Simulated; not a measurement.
# SnSb (Pm-3m): phonons and vibrational spectra, part 2 of 2

Wanted: vibrations and spectra of SnSb (Pm-3m); the cell is already relaxed. After the zone centre comes a 4×4×4 q mesh on a 12×12×12 k mesh.

DFT PBEsol, scalar-relativistic, plane waves, PAW; PAW set soft_1.

So far. Step 2 (Linear response at the zone centre): Before it was imposed, the acoustic sum rule was missed by 4.4e-5 eV/Å². Small misses are needed for a sound result but don't prove that mesh and cutoff are converged. The lowest optical mode is real, 80.0 cm⁻¹.

### 3. The dispersion (continued)

Tetrahedra on a 20×20×20 mesh, mean over bins of 2 cm-1. Interpolated from a 4×4×4 q mesh. Table of phonon density of states by wavenumber; read off at these points:

wavenumber (cm⁻¹), phonon density of states (1/cm⁻¹/cell) and a bar:
```
    -53.0      0.000 
    -49.0      0.001 
    -45.0      0.002 
    -41.0      0.003 #
    -37.0      0.004 #
    -33.0      0.005 #
    -29.0      0.013 ##
    -25.0      0.012 ##
    -21.0      0.010 ##
    -17.0      0.010 ##
    -11.0      0.008 #
     -7.0      0.008 #
     -3.0      0.008 #
      1.0      0.008 #
      5.0      0.008 #
      9.0      0.009 #
     13.0      0.010 ##
     17.0      0.012 ##
     21.0      0.014 ##
     25.0      0.021 ###
     29.0      0.048 ########
     33.0      0.049 ########
     37.0      0.077 #############
     39.0      0.085 ##############
     41.0      0.073 ############
     45.0      0.074 ############
     49.0      0.077 #############
     53.0      0.073 ############
     57.0      0.076 ############
     63.0      0.059 ##########
     67.0      0.069 ###########
     71.0      0.057 #########
     75.0      0.069 ###########
     79.0      0.062 ##########
     83.0      0.089 ###############
     87.0      0.182 ##############################
     91.0      0.173 ############################
     95.0      0.035 ######
     99.0      0.005 #
```

Phonopy on the run's constants, 15x15x15 mesh, Gaussian sigma 2.0 cm-1. Interpolated from a 4×4×4 q mesh. Partial phonon density of states against wavenumber; read off at these points; values in 1/cm⁻¹/cell:

| wavenumber (cm⁻¹) | Sb | Sn |
| --- | --- | --- |
| -60.0 | 0 | 0 |
| -55.0 | 9.0e-5 | 0 |
| -50.0 | 9.0e-4 | 0 |
| -45.0 | 0.00319 | 5.5e-6 |
| -40.0 | 0.00293 | 2.0e-5 |
| -35.0 | 0.00398 | 8.3e-5 |
| -30.0 | 0.0136 | 6.7e-4 |
| -29.3 | 0.0143 | 7.4e-4 |
| -25.0 | 0.00845 | 5.2e-4 |
| -20.7 | 0.0154 | 0.00166 |
| -20.0 | 0.0153 | 0.00175 |
| -15.0 | 0.00714 | 0.00285 |
| -10.0 | 0.00187 | 0.00114 |
| -5.0 | 0.00231 | 8.2e-4 |
| 0.0 | 5.1e-4 | 1.6e-4 |
| 5.0 | 0.00404 | 5.7e-4 |
| 10.0 | 0.0101 | 0.00329 |
| 15.0 | 0.0104 | 0.00323 |
| 20.0 | 0.0120 | 0.00403 |
| 25.0 | 0.0158 | 0.00760 |
| 30.0 | 0.0272 | 0.0184 |
| 35.0 | 0.0346 | 0.0320 |
| 40.0 | 0.0362 | 0.0371 |
| 45.0 | 0.0410 | 0.0341 |
| 50.0 | 0.0394 | 0.0357 |
| 52.1 | 0.0415 | 0.0367 |
| 55.0 | 0.0378 | 0.0328 |
| 60.0 | 0.0262 | 0.0294 |
| 65.0 | 0.0231 | 0.0408 |
| 70.0 | 0.0254 | 0.0361 |
| 75.0 | 0.0292 | 0.0380 |
| 80.0 | 0.0314 | 0.0426 |
| 85.0 | 0.0511 | 0.0842 |
| 87.9 | 0.062 | 0.0972 |
| 89.0 | 0.0642 | 0.0934 |
| 90.0 | 0.0626 | 0.0865 |
| 95.0 | 0.0203 | 0.0253 |
| 100.0 | 0.00318 | 0.00329 |
| 105.0 | 1.8e-5 | 1.8e-5 |
| 110.0 | 0 | 0 |

Second derivatives of the energy by pair, one row for each kind of neighbour of each atom listed. Each entry sums the pair over the periodic images of the supercell that the q mesh stands for, and in a polar crystal it holds the long-range dipole part too. Force constants by pair, by row:

```csv
atom,neighbour,distance (Å),third of the trace (eV/Å²),along the pair's line (eV/Å²)
Sn1,itself,0,2.088,–
Sn1,Sb,3.239,-0.0846,-0.5331
Sn1,Sn,3.74,-0.0996,-0.3932
Sn1,Sn,5.29,0.0225,0.0497
Sn1,Sb,6.203,-0.0202,-0.0459
Sn1,Sn,6.479,-0.0782,-0.2324
Sn1,Sn,7.481,-0.0256,-0.0105
Sb2,itself,0,1.607,–
Sb2,Sn,3.239,-0.0846,-0.5331
Sb2,Sb,3.74,-0.0865,-0.4681
Sb2,Sb,5.29,0.0685,0.1757
Sb2,Sn,6.203,-0.0202,-0.0459
Sb2,Sb,6.479,-0.0957,-0.3012
Sb2,Sb,7.481,0.0059,0.0955
```

Symmetry leaves 10 wavevectors to solve. The lowest mode among them, the acoustic zeros apart, lies at q = (0, -0.5, -0.5) and is imaginary, 52.3i cm⁻¹, so the energy falls along it.

### 4. Isotope substitution, element Sb, natural mass 121.76 amu

An isotope changes the mass and not the force constants, so no new electronic calculation is needed; the shifts show which modes move this element.

The same force constants with the mass of Sb changed from 121.760 to 122.904 u (phonopy, no LO-TO term). Both lists are sorted by frequency; levels can cross, so a row need not hold one and the same mode. Modes under 3 cm⁻¹ are left out. Isotope shifts, by row:

```csv
q,rank,natural mass (cm⁻¹),changed mass (cm⁻¹)
0 0 0,4,80.02,79.84
0 0 0,5,80.02,79.84
0 0 0,6,80.02,79.84
0 0 0.25,1,38.43,38.33
0 0 0.25,2,38.43,38.33
0 0 0.25,3,53.17,52.95
0 0 0.25,4,66.75,66.72
0 0 0.25,5,67.96,67.82
0 0 0.25,6,67.96,67.82
0 0 -0.5,1,50.84,50.61
0 0 -0.5,2,50.84,50.61
0 0 -0.5,3,63.95,63.95
0 0 -0.5,4,63.95,63.95
0 0 -0.5,5,91.4,90.97
0 0 -0.5,6,94.68,94.68
0 0.25 0.25,1,24.95,24.89
0 0.25 0.25,2,45.24,45.06
0 0.25 0.25,3,57.09,56.91
0 0.25 0.25,4,57.65,57.61
0 0.25 0.25,5,83.71,83.54
0 0.25 0.25,6,88.99,88.85
```

A mode of this element alone would shift by -0.47 %. The highest zone-centre frequency without the field goes from 80.0 to 79.8 cm⁻¹ (-0.2 %). The product of the frequency ratios over all optical modes at Γ is 0.993; the product rule, (m/m′)^(3k/2) (M′/M)^(3/2) with k = 1 such atoms and M the mass of the cell, gives 0.993.

### 5. Another isotope, element Sn, natural mass 118.71 amu

The same for Sn, from 118.71 to 123.91 u.

A mode of this element alone would shift by -2.12 %. The highest zone-centre frequency without the field goes from 80.0 to 79.2 cm⁻¹ (-1.1 %). The product of the frequency ratios over all optical modes at Γ is 0.968; the product rule, (m/m′)^(3k/2) (M′/M)^(3/2) with k = 1 such atoms and M the mass of the cell, gives 0.968.

### 6. Outcome

* space group (within 0.01 Å): Pm-3m
* volume per atom: 26.2 Å³
* electronic character: no gap on this mesh
* highest optical mode at the zone centre (no LO-TO term): 80.0 cm⁻¹
* lowest optical zone-centre mode: 80.0 cm⁻¹
* lowest mode on the q mesh (acoustic modes at Γ apart): -52.3 cm⁻¹
* highest frequency on the path or at a solved wavevector: 99.3 cm⁻¹
* imaginary modes on the 4×4×4 q mesh: yes

Modes are clearly imaginary (beyond 10i cm⁻¹) at 2 of the 10 irreducible wavevectors, most at q = (0, -0.5, -0.5) (52.3i cm⁻¹), so this structure is not a minimum of the energy. The optical modes at Γ form one degenerate level at 80 cm⁻¹. With no gap, or one that is small against the smearing, the frequencies hang on the k mesh and the smearing, most of all near Kohn anomalies. The phonon runs are without spin polarisation, although the cell has an odd electron count. Spin-orbit coupling is left out, which can matter for the heavy elements here. The PAW files were made for PBE and serve the other functionals too. A phonon run warned that its eigensolver left some bands unconverged in a pass. These are harmonic frequencies at zero temperature: anharmonic shifts, linewidths and thermal expansion are left out.

Run time: 7.2 min on 4 threads of Arm Neoverse V1, shared host (DFPT phonons, PBEsol, SnSb, 2 atoms, k-mesh 12×12×12, cutoff 420 eV, q-mesh 4×4×4).

[Logs are printed without paths, hosts, clocks, repeated set-up lines and the standing remarks that a program may print on its own settings, such as how far it seeks lower states.]

[Hosts, paths, dates, database ids (printed as entryN), source tags and the programs' standing remarks are cut or masked in the printed files.]
